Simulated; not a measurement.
## Li2CoCl4: parallel and opposed starts

A self-consistent run ends on one state, which hangs on the start. Several orders of Li2CoCl4 are therefore started and their energies compared.

Program: an electronic-structure code. Level of theory: PBEsol with U = 3.5 eV on Co d; plane-wave spin-polarised DFT, collinear, default PAW files, self-consistent single point. Results are calculated unless marked as measured.

## (1) Starting point

Symmetry: Cmmm, No. 65, orthorhombic system. The conventional cell has a = 7.238 Å, b = 9.831 Å, c = 3.589 Å, α = 90.00°, β = 90.00°, γ = 90.00°. Li has 6 Cl at 2.46 to 2.55 Å nearest. Nearest to Co lie 6 Cl at 2.30 to 2.44 Å. Cl has 2 Co at 2.44 Å and 2 Li at 2.46 Å nearest. Nearest to Cl lie 1 Co at 2.30 Å and 4 Li at 2.55 Å. Farther neighbours and most contacts between anions are not listed.

## (2) Start 1: ferro +

The first start has every moment pointing the same way.

input.yaml

```yaml
crystal:
  lattice:
    - [3.61922174, -4.91556789, 0.0]
    - [3.61922174, 4.91556789, 0.0]
    - [0.0, 0.0, 3.58948008]
  atoms:
    - { symbol: Li, position: [0.5, 0.0, 0.5] }
    - { symbol: Li, position: [0.0, 0.5, 0.5] }
    - { symbol: Co, position: [0.0, 0.0, 0.0], spin: 3.0 }
    - { symbol: Cl, position: [0.77130017, 0.77130017, 0.5] }
    - { symbol: Cl, position: [0.7664696, 0.2335304, 0.0] }
    - { symbol: Cl, position: [0.22869983, 0.22869983, 0.5] }
    - { symbol: Cl, position: [0.2335304, 0.7664696, 0.0] }
magnetization:
  spin_polarized: true
kpoints:
  mp_grid: { grid: [6, 6, 8] }
hamiltonian:
  xc: pbesol
  hubbard:
    sites: [{ species: Co, l: d, u_eff: 3.5 }]
    projectors: ortho-atomic
scf:
  occupations: { method: fermi_dirac, width: 0.1 }
checkpoint:
  write: ground.run
  compress: false
  write_wavefunctions: false
  write_every: 100000
```

Command:

```bash
$ dft run input.yaml --threads 4 --pin off --max-ram 8192MiB --backend cpu --events-out ev --progress --plain --runs-dir out
```

Numbers of over 12 decimals in the logs are rounded to 6 here.

The log of the run:

```text
Engine: dft, aarch64-unknown-linux-gnu
Pseudopotentials: kind: paw
Pseudopotential: Li, paw, valence charge 3, recommended cutoff 420 eV (normal), Li.paw
Pseudopotential: Co, paw, valence charge 17, recommended cutoff 420 eV (normal), Co.paw
Pseudopotential: Cl, paw, valence charge 7, recommended cutoff 420 eV (normal), Cl.paw
Functional definition: PBEsol
  exchange = pbesol_x
  correlation = pbesol_c
Crystal: 7 atoms, lattice volume = 127.718 Å³
Basis set: ecut = 420 eV, 2451 PW (Γ)
Bands: 34, of which v1, the nominal top of the filled ones, is band 26 counted from 1 (25 counted from 0)
Symmetry: 8 space group operations
Space group: Cmmm (ITA 65), of the structure as read, at distance tolerance 5.0e-5 Å
Magnetic group: BNS 65.481 (UNI 579), of the structure as read, at distance tolerance 5.0e-5 Å
k-points: 65 of 288
Non-local potential: Li, projectors of the file, l = 0: 3, l = 1: 2, l = 2: 1
Non-local potential: Co, projectors of the file, l = 0: 3, l = 1: 2, l = 2: 3, l = 3: 1
Non-local potential: Cl, projectors of the file, l = 0: 2, l = 1: 2, l = 2: 2
PAW form: soft (Blöchl's): semilocal exchange-correlation on the pseudo side does not see the compensation charge
PAW frozen core: Co, regenerated for the run's functional, and the local potential with it (the file was generated under x = pbe(κ = 0.804, μ = 0.219515), c = pbe(β = 0.066725))
PAW frozen core: Cl, regenerated for the run's functional, and the local potential with it (the file was generated under x = pbe(κ = 0.804, μ = 0.219515), c = pbe(β = 0.066725))
PAW one-centre angular grid: Li, 110 points (default); XC on 64 Gauss nodes
PAW one-centre angular grid: Co, 590 points (default); XC on 64 Gauss nodes
PAW one-centre angular grid: Cl, 110 points (default); XC on 64 Gauss nodes
Initial density: superposition of atomic densities (chi_scale 0.1, normalization cell, long waves kept (reshape's long-wave potential 0.19 eV rms))
Starting moments: Σ|m| = 3 μB on 1 of 7 sites
Initial wavefunctions: pseudopotential atomic-orbital guess
Functional: x = pbesol(κ = 0.804, μ = 0.123457), c = pbesol(β = 0.046)
SCF iter   1: F=—  HF=-9769.842983 eV  |F-HF|=—  |Δ(HF+E_count)|=         —  Δρ=2.87e-1 (↑6.99e-2 ↓2.87e-1)  dr2=1.50e2  dr2_m=1.45e1  M=0.589 μB ∫|m|=0.610 μB  β_m=0.30  ethr=3.10e-3  ⟨swp⟩=7.8  Hψ=20682  notcnv=0
preconditioner: auto → Kerker (q_TF=auto, 2.341 Å⁻¹)  [metal: Δε(μ)=0.001 eV  Ē_g=12.776 eV  σ=0.100 eV  W_gap=0.00  n_scr=30 (ndim 8)  ℏωp=20.5 eV  f_vac=0.022  D(μ)=8.05/eV (n_scr^D=80)]
spin=Collinear: Kerker preconditioning applied to the charge; magnetization (m = ρ↑ − ρ↓) channel mixes plain (no charge-response kernel on spin).
SCF iter   2: F=—  HF=-9750.320491 eV  |F-HF|=—  |Δ(HF+E_count)|=    1.95e1  Δρ=5.78e-2 (↑2.83e-2 ↓5.78e-2)  dr2=4.14e0  dr2_m=5.07e-1  M=2.913 μB ∫|m|=2.915 μB  β_m=1.00  ethr=3.10e-3  ⟨swp⟩=3.8  Hψ=12192  notcnv=0  defer=356
SCF iter   3: F=—  HF=-9749.177417 eV  |F-HF|=—  |Δ(HF+E_count)|=    1.14e0  Δρ=2.32e-2 (↑2.21e-2 ↓2.32e-2)  dr2=3.47e0  dr2_m=2.31e-1  M=2.397 μB ∫|m|=2.450 μB  β_m=0.30  ethr=3.10e-3  ⟨swp⟩=2.3  Hψ=9548  notcnv=0  defer=357
SCF iter   4: F=—  HF=-9749.395888 eV  |F-HF|=—  |Δ(HF+E_count)|=   2.18e-1  Δρ=3.51e-2 (↑1.10e-2 ↓3.51e-2)  dr2=1.49e0  dr2_m=4.74e-1  M=3.000 μB ∫|m|=3.027 μB  β_m=1.00  ethr=3.10e-3  ⟨swp⟩=3.4  Hψ=9563  notcnv=0  defer=347
SCF iter   5: F=—  HF=-9749.273267 eV  |F-HF|=—  |Δ(HF+E_count)|=   1.23e-1  Δρ=2.03e-2 (↑1.27e-2 ↓2.03e-2)  dr2=8.36e-1  dr2_m=6.92e-2  M=2.999 μB ∫|m|=3.037 μB  β_m=0.30  ethr=2.93e-3  ⟨swp⟩=2.3  Hψ=5931  notcnv=0  defer=346
SCF iter   6: F=—  HF=-9749.575457 eV  |F-HF|=—  |Δ(HF+E_count)|=   3.02e-1  Δρ=1.35e-2 (↑3.88e-3 ↓1.35e-2)  dr2=1.48e-1  dr2_m=7.06e-2  M=2.987 μB ∫|m|=3.027 μB  β_m=0.30  ethr=1.64e-3  ⟨swp⟩=3.0  Hψ=6330  notcnv=0  defer=347
Mixer restart at iter 6: flushing history
spin-set hold released at iteration 6 (site moments contracting): the magnetisation degrees of freedom join the quasi-Newton model from the next iteration; the mixer history was flushed
SCF iter   7: F=—  HF=-9749.851705 eV  |F-HF|=—  |Δ(HF+E_count)|=   2.76e-1  Δρ=1.02e-2 (↑2.62e-3 ↓1.02e-2)  dr2=1.03e-1  dr2_m=3.69e-2  M=2.998 μB ∫|m|=3.038 μB  β_m=0.65  ethr=2.90e-4  ⟨swp⟩=1.0  Hψ=5460  notcnv=0  defer=347
SCF iter   8: F=—  HF=-9750.194643 eV  |F-HF|=—  |Δ(HF+E_count)|=   3.43e-1  Δρ=4.10e-3 (↑2.32e-3 ↓4.10e-3)  dr2=2.56e-2  dr2_m=4.69e-3  M=3.000 μB ∫|m|=3.038 μB  β_m=0.72  ethr=2.02e-4  ⟨swp⟩=2.0  Hψ=8065  notcnv=0  defer=347
SCF iter   9: F=—  HF=-9750.202283 eV  |F-HF|=—  |Δ(HF+E_count)|=   7.64e-3  Δρ=2.94e-3 (↑1.37e-3 ↓2.94e-3)  dr2=2.11e-2  dr2_m=1.40e-3  M=3.000 μB ∫|m|=3.038 μB  β_m=0.81  ethr=5.02e-5  ⟨swp⟩=2.0  Hψ=9016  notcnv=0  defer=349
[...]
SCF 1 converged in 19 iterations: F = -9750.205865 eV  dr2 = 1.83e-9
  greatest PAW one-centre occupation: 1.003 electrons in one spin orbital (limit 2), on the Co atom at site 2 (counted from 0), in its partial waves of l = 1
Symmetry: 4 space group operations
k-points: 100 of 288
Initial density: read from a saved state, or passed on in memory by an earlier SCF of this step, an earlier step, the calling program or the single point that the run made first
Starting moments: Σ|m| = 3 μB on 1 of 7 sites; this step starts from the density that it was given
Initial wavefunctions: those read from a saved state, or passed on in memory by an earlier step or the calling program
[...]
preconditioner: auto → Resta (q_TF=auto, 2.341 Å⁻¹)  ε∞=4.0  [insulator: Δε(μ)=2.192 eV  Ē_g=11.882 eV  σ=0.100 eV  W_gap=1.00  n_scr=30 (ndim 8)  ℏωp=20.5 eV  f_vac=0.051  D(μ)=0.00/eV (n_scr^D=0)  ε∞_Penn≈4.0]
spin=Collinear: Resta preconditioning applied to the charge; magnetization (m = ρ↑ − ρ↓) channel mixes plain (no charge-response kernel on spin).
[...]
SCF iter   5: F=—  HF=-9750.214400 eV  |F-HF|=—  |Δ(HF+E_count)|=   7.82e-7  Δρ=5.23e-6 (↑4.79e-6 ↓5.23e-6)  dr2=1.53e-7  dr2_m=4.91e-9  M=3.000 μB ∫|m|=3.034 μB  ethr=7.90e-9  ⟨swp⟩=1.0  Hψ=16732  notcnv=0
SCF iter   6: F=-9750.214400 eV  HF=-9750.214400 eV  |F-HF|=3.84e-9  |Δ(HF+E_count)|=   1.73e-8  Δρ=1.16e-6 (↑1.16e-6 ↓1.08e-6)  dr2=5.21e-9  dr2_m=2.78e-10  M=3.000 μB ∫|m|=3.034 μB  ethr=1.96e-10  ⟨swp⟩=1.0  Hψ=17534  notcnv=0
SCF iter   7: F=-9750.214400 eV  HF=-9750.214400 eV  |F-HF|=3.75e-9  |Δ(HF+E_count)|=  8.37e-11  Δρ=1.15e-6 (↑1.15e-6 ↓1.08e-6)  dr2=5.11e-9  dr2_m=2.94e-10  M=3.000 μB ∫|m|=3.034 μB  ethr=1.02e-11  ⟨swp⟩=1.0  Hψ=22664  notcnv=0
SCF 2 converged in 7 iterations: F = -9750.214400 eV  dr2 = 5.11e-9
iter 1 solved again at ethr=1.00e-11 eV; its pass at ethr=3.10e-3 eV (dr2=5.10e-9 eV) is discarded
SCF iter   1: F=—  HF=-9750.214400 eV  |F-HF|=—  |Δ(HF+E_count)|=         —  Δρ=1.15e-6 (↑1.15e-6 ↓1.08e-6)  dr2=5.10e-9  dr2_m=2.95e-10  M=3.000 μB ∫|m|=3.034 μB  β_m=0.30  ethr=1.00e-11  ⟨swp⟩=1.8  Hψ=26346  notcnv=0
preconditioner: auto → Resta (q_TF=auto, 2.341 Å⁻¹)  ε∞=4.0  [insulator: Δε(μ)=2.263 eV  Ē_g=11.886 eV  σ=0.100 eV  W_gap=1.00  n_scr=30 (ndim 8)  ℏωp=20.5 eV  f_vac=0.051  D(μ)=0.00/eV (n_scr^D=0)  ε∞_Penn≈4.0]
spin=Collinear: Resta preconditioning applied to the charge; magnetization (m = ρ↑ − ρ↓) channel mixes plain (no charge-response kernel on spin).
SCF iter   2: F=-9750.214400 eV  HF=-9750.214400 eV  |F-HF|=1.16e-9  |Δ(HF+E_count)|=   1.02e-9  Δρ=7.38e-7 (↑7.38e-7 ↓6.45e-7)  dr2=1.86e-9  dr2_m=1.87e-10  M=3.000 μB ∫|m|=3.034 μB  ethr=9.99e-12  ⟨swp⟩=4.7  Hψ=17233  notcnv=0
SCF 3 converged in 2 iterations: F = -9750.214400 eV  dr2 = 1.86e-9
iter 1 solved again at ethr=3.65e-12 eV; its pass at ethr=1.96e-6 eV (dr2=1.86e-9 eV) is discarded
SCF iter   1: F=—  HF=-9750.214400 eV  |F-HF|=—  |Δ(HF+E_count)|=         —  Δρ=7.38e-7 (↑7.38e-7 ↓6.45e-7)  dr2=1.85e-9  dr2_m=1.88e-10  M=3.000 μB ∫|m|=3.034 μB  ethr=3.65e-12  ⟨swp⟩=1.0  Hψ=33704  notcnv=0
spin=Collinear: Resta preconditioning applied to the charge; magnetization (m = ρ↑ − ρ↓) channel mixes plain (no charge-response kernel on spin).
SCF iter   2: F=—  HF=-9750.214400 eV  |F-HF|=—  |Δ(HF+E_count)|=   4.41e-8  Δρ=1.07e-5 (↑3.29e-6 ↓1.07e-5)  dr2=1.95e-7  dr2_m=2.14e-8  M=3.000 μB ∫|m|=3.034 μB  ethr=1.96e-6  ⟨swp⟩=1.0  Hψ=23899  notcnv=0
SCF iter   3: F=-9750.214400 eV  HF=-9750.214400 eV  |F-HF|=5.78e-9  |Δ(HF+E_count)|=   4.80e-8  Δρ=9.09e-7 (↑9.09e-7 ↓8.91e-7)  dr2=6.98e-9  dr2_m=2.13e-10  M=3.000 μB ∫|m|=3.034 μB  ethr=1.96e-10  ⟨swp⟩=1.0  Hψ=14400  notcnv=0
an SCF along what the orbitals of the run's state read of its open shells (or to have them read: on a GPU, or by another smearing), with 4 of the crystal's symmetry operations given up (100 k-points in place of 65), reached no lower state that the run goes on to. This is no proof of a minimum
the search or the solves at the SCF's close seem to have found levels that the self-consistency loop had missed (the run counts 1). By its estimate they hold under 1e-12 electrons; where the run keeps them, the occupations were computed again with them
SCF converged after 2 iterations
Stability not told: the SCF's own minimisation came to no verdict on its close; the lowest value that the minimisation read is 3.5e-2 (residual 5.1e-4): no lower mode is shown, and none is ruled out
Magnetization: 3.0000 μB (27.0000 up, 24.0000 down)
Absolute magnetization: 3.0326 μB (∫|ρ↑−ρ↓|, with the PAW one-centre terms)
Spin contamination: 0.0050 ħ² per cell (⟨S²⟩ above its minimum at these occupations)
Per-site moments (μB) at R_I (Å): [(0.000676939, 1.015829), (0.00045395, 1.015829), (2.542191, 0.947046), (0.088987, 1.007171), (0.045743, 0.947046), (0.088987, 1.007171), (0.045743, 0.947046)]
Free energy (F): -9750.214400 eV
Harris-Foulkes:  -9750.214400 eV  (|F-HF|=1.16e-9)
Internal energy: -9750.214391 eV  (E = F + TS)
E sigma→0 (E₀):  -9750.214396 eV
Entropy (-TS):   -0.000008 eV (-0.001 meV/atom)
Fermi energy:    4.885126 eV
--- Per-component energies (eV) ---
  E_band       = -712.503278
  E_kinetic    = 1133.545894
  E_local      = -6428.625346  (includes V_loc(G=0)·N_el)
  E_nonlocal   = 516.036219
  E_hartree    = 2647.913316
  E_xc         = -600.509382
  E_vxc        = -714.438059  (∫ρ·V_xc dr)
  E_hubbard    = 0.677067  (on-site DFT+U / exact-exchange correction)
  E_vhub       = -11.572995  (the Hubbard potential's part of the band-sum identity)
  E_paw        = -4092.443946  (= ΣΔE_a)
  E_vpaw       = -503.276121  (= ΣTr[D̂ρ^β])
  E_aug_tail   = 0.000435  (compensation charges beyond the density's cutoff)
  E_ewald      = -2927.310796
  E_core_change = 0.502148  (= ΣΔE_core)
  E_smearing   = -0.000008  (= −TS)
  E_closure    = 0.000000  (closes the sum)
  Σ components = -9750.214400   (vs F -9750.214400, Δ=0.00e0)
--- Band table (eV; the first three rows and the last of 200) ---
  k-point 0 ↑: bands = [... 22 lower, 2.7111, 2.7390, 2.7698, 3.4871, 3.8078, 8.6645, 9.6692, 9.8257, ... 4 higher]
  k-point 1 ↑: bands = [... 22 lower, 2.4419, 2.5729, 2.7352, 3.2263, 3.7437, 9.1246, 10.2170, 10.2392, ... 4 higher]
  k-point 2 ↑: bands = [... 22 lower, 2.1229, 2.3441, 2.3953, 3.1927, 3.4962, 10.1314, 10.4709, 11.2959, ... 4 higher]
  k-point 99 ↓: bands = [... 22 lower, 2.8960, 3.0786, 6.0926, 6.9142, 6.9960, 9.5782, 9.6498, 10.2588, ... 4 higher]
Occupation matrices written to <dir>
```

Run time: 2.6 min. Hardware: 4 threads of Arm Neoverse V1, shared host; peak memory 2 GiB; 10 min of CPU time.

The column dr2 measures how far the density is from self-consistency, as an energy; F and HF (Harris–Foulkes) agree once it is small.

Site moment by atom:

```
atom  site moment (μB)
 Li1              0.00
 Li2              0.00
 Co3              2.54
 Cl4              0.09
 Cl5              0.05
 Cl6              0.09
 Cl7              0.05
```

The run ends ferromagnetic, with moments up to 2.54 μB.

## (3) Run 2 (antiferro q=(1/2,1/2,1/2) +−)

Wavevectors q are in fractions of the reciprocal vectors of the first cell as typed.

Opposed moments come next.

The shells start from the occupation matrices of the lowest run so far, in the hope that the orders share one orbital state.

The cell is doubled to 14 atoms to hold this order.

input.yaml

```yaml
crystal:
  lattice:
    - [7.23844348, -9.83113578, 0.0]
    - [7.23844348, 0.0, 0.0]
    - [3.61922174, -4.91556789, 3.58948008]
  atoms:
    - { symbol: Li, position: [0.0, 0.0, 0.5] }
    - { symbol: Li, position: [0.5, 0.0, 0.5] }
    - { symbol: Li, position: [0.5, 0.5, 0.5] }
    - { symbol: Li, position: [0.0, 0.5, 0.5] }
    - { symbol: Co, position: [0.0, 0.0, 0.0], spin: 3.0 }
    - { symbol: Co, position: [0.5, 0.0, 0.0], spin: -3.0 }
    - { symbol: Cl, position: [0.75, 0.77130017, 0.5] }
    - { symbol: Cl, position: [0.25, 0.77130017, 0.5] }
    - { symbol: Cl, position: [0.2664696, 0.2335304, 0.0] }
    - { symbol: Cl, position: [0.7664696, 0.2335304, 0.0] }
    - { symbol: Cl, position: [0.75, 0.22869983, 0.5] }
    - { symbol: Cl, position: [0.25, 0.22869983, 0.5] }
    - { symbol: Cl, position: [0.7335304, 0.7664696, 0.0] }
    - { symbol: Cl, position: [0.2335304, 0.7664696, 0.0] }
magnetization:
  spin_polarized: true
kpoints:
  mp_grid: { grid: [5, 5, 10] }
hamiltonian:
  xc: pbesol
  hubbard:
    occupation_matrices:
      a2_more:
        matrix:
          - [0.9964, 0.0, 0.0, -0.001, -0.0006]
          - [0.0, 0.9966, -0.0001, 0.0, 0.0]
          - [0.0, -0.0001, 0.9959, 0.0, 0.0]
          - [-0.001, 0.0, 0.0, 0.9951, 0.0003]
          - [-0.0006, 0.0, 0.0, 0.0003, 0.9976]
      a2_less:
        matrix:
          - [0.5042, 0.0, 0.0, -0.2899, 0.2875]
          - [0.0, 0.1915, 0.1464, 0.0, 0.0]
          - [0.0, 0.1464, 0.9634, 0.0, 0.0]
          - [-0.2899, 0.0, 0.0, 0.5041, -0.2536]
          - [0.2875, 0.0, 0.0, -0.2536, 0.2421]
    sites:
      - { site: 4, l: d, u_eff: 3.5, starting_ns: [{ spin: up, occupation_matrix: a2_more }, { spin: down, occupation_matrix: a2_less }] }
      - { site: 5, l: d, u_eff: 3.5, starting_ns: [{ spin: up, occupation_matrix: a2_less }, { spin: down, occupation_matrix: a2_more }] }
    projectors: ortho-atomic
scf:
  occupations: { method: fermi_dirac, width: 0.1 }
  lower_state_search: "off"
checkpoint:
  write: ground.run
  compress: false
  write_wavefunctions: false
  write_every: 100000
```

The log of the run:

```text
Warning: crystal.symmetry: narrowed to the stabiliser of the occupation matrices — unitary ops 8 → 4, anti-unitary 8 → 4; lowered by the specified shells (site 4, l: d), (site 5, l: d); largest admitted image defect 1.3e-15, smallest excluded 5.8e-1 — at a splitting's scale: the group the occupation matrices' own texture admits
[...]
Crystal: 14 atoms, lattice volume = 255.435 Å³
Basis set: ecut = 420 eV, 4947 PW (Γ)
Bands: 68, of which v1, the nominal top of the filled ones, is band 51 counted from 1 (50 counted from 0)
Symmetry: 4 space group operations
k-points: 78 of 250
[...]
Starting moments: Σ|m| = 6 μB on 2 of 14 sites
[...]
SCF iter   1: F=—  HF=-19538.252968 eV  |F-HF|=—  |Δ(HF+E_count)|=         —  Δρ=2.08e-1 (↑2.08e-1 ↓2.08e-1)  dr2=2.98e2  dr2_m=2.86e1  M=0.000 μB ∫|m|=1.030 μB  β_m=0.30  ethr=3.10e-3  ⟨swp⟩=6.8  Hψ=22337  notcnv=0  defer=403
[...]
SCF iter  21: F=-19500.424215 eV  HF=-19500.424215 eV  |F-HF|=1.83e-8  |Δ(HF+E_count)|=   1.02e-7  Δρ=3.33e-6 (↑3.33e-6 ↓3.33e-6)  dr2=2.43e-8  dr2_m=1.08e-8  M=0.000 μB ∫|m|=5.871 μB  ethr=8.15e-11  ⟨swp⟩=2.0  Hψ=9594  notcnv=0
SCF 1 converged in 21 iterations: F = -19500.424215 eV  dr2 = 2.43e-8
[...]
SCF converged after 21 iterations
Magnetization: 0.0000 μB (51.0000 up, 51.0000 down)
Absolute magnetization: 5.8662 μB (∫|ρ↑−ρ↓|, with the PAW one-centre terms)
[...]
Per-site moments (μB) at R_I (Å): [(1.565191684468431e-16, 1.015829), (-1.565191684468431e-16, 1.015829), (4.471010472522621e-18, 1.015829), (-9.41572412079721e-18, 1.015829), (2.540843, 0.947046), (-2.540843, 0.947046), (2.4243459378957364e-17, 1.007171), (-4.452947494922423e-17, 1.007171), (-0.044621, 0.947046), (0.044621, 0.947046), (-1.1356858938108049e-18, 1.007171), (-1.0426181487312386e-18, 1.007171), (-0.044621, 0.947046), (0.044621, 0.947046)]
Free energy (F): -19500.424215 eV
[...]
Internal energy: -19500.424195 eV  (E = F + TS)
E sigma→0 (E₀):  -19500.424205 eV
Entropy (-TS):   -0.000020 eV (-0.001 meV/atom)
Fermi energy:    4.910589 eV
[...]
--- Specified on-site occupations, and those of the state reported ---
  electrons in the specified blocks: 14.7738 specified, 14.7720 found
  site 5 (l=d) ↑: largest change of an orbital's occupation 0.0315; electrons 2.4053 specified, 2.4050 found; spectral distance 0.0027
  site 4 (l=d) ↓: largest change of an orbital's occupation 0.0315; electrons 2.4053 specified, 2.4050 found; spectral distance 0.0027
[...]
Occupation matrices written to <dir>
```

Run time: 52 s. Hardware: 4 threads; peak memory 2.2 GiB; 3.4 min of CPU time.

Site moment by atom:

```
atom  site moment (μB)
 Li1              0.00
 Li2              0.00
 Li3              0.00
 Li4              0.00
 Co5              2.54
 Co6             -2.54
 Cl7              0.00
 Cl8              0.00
 Cl9             -0.04
Cl10              0.04
Cl11              0.00
Cl12              0.00
Cl13             -0.04
Cl14              0.04
```

The run ends antiferromagnetic, with moments up to 2.54 μB, 0.327 meV an atom above the first run in free energy.

(Part 1 of 2 ends here.)

[Logs and program files are shortened in this print: banners, set-up blocks, solver, clock and traceback lines can be left out without a mark of their own.]

[Logs are printed without paths, hosts, clocks, repeated set-up lines and the standing remarks that a program may print on its own settings, such as how far it seeks lower states.]

[Hosts, paths, dates, database ids (printed as entryN), source tags and the programs' standing remarks are cut or masked in the printed files.]

[Where a cell is said to come from a database of computed structures, the database is the Materials Project.]
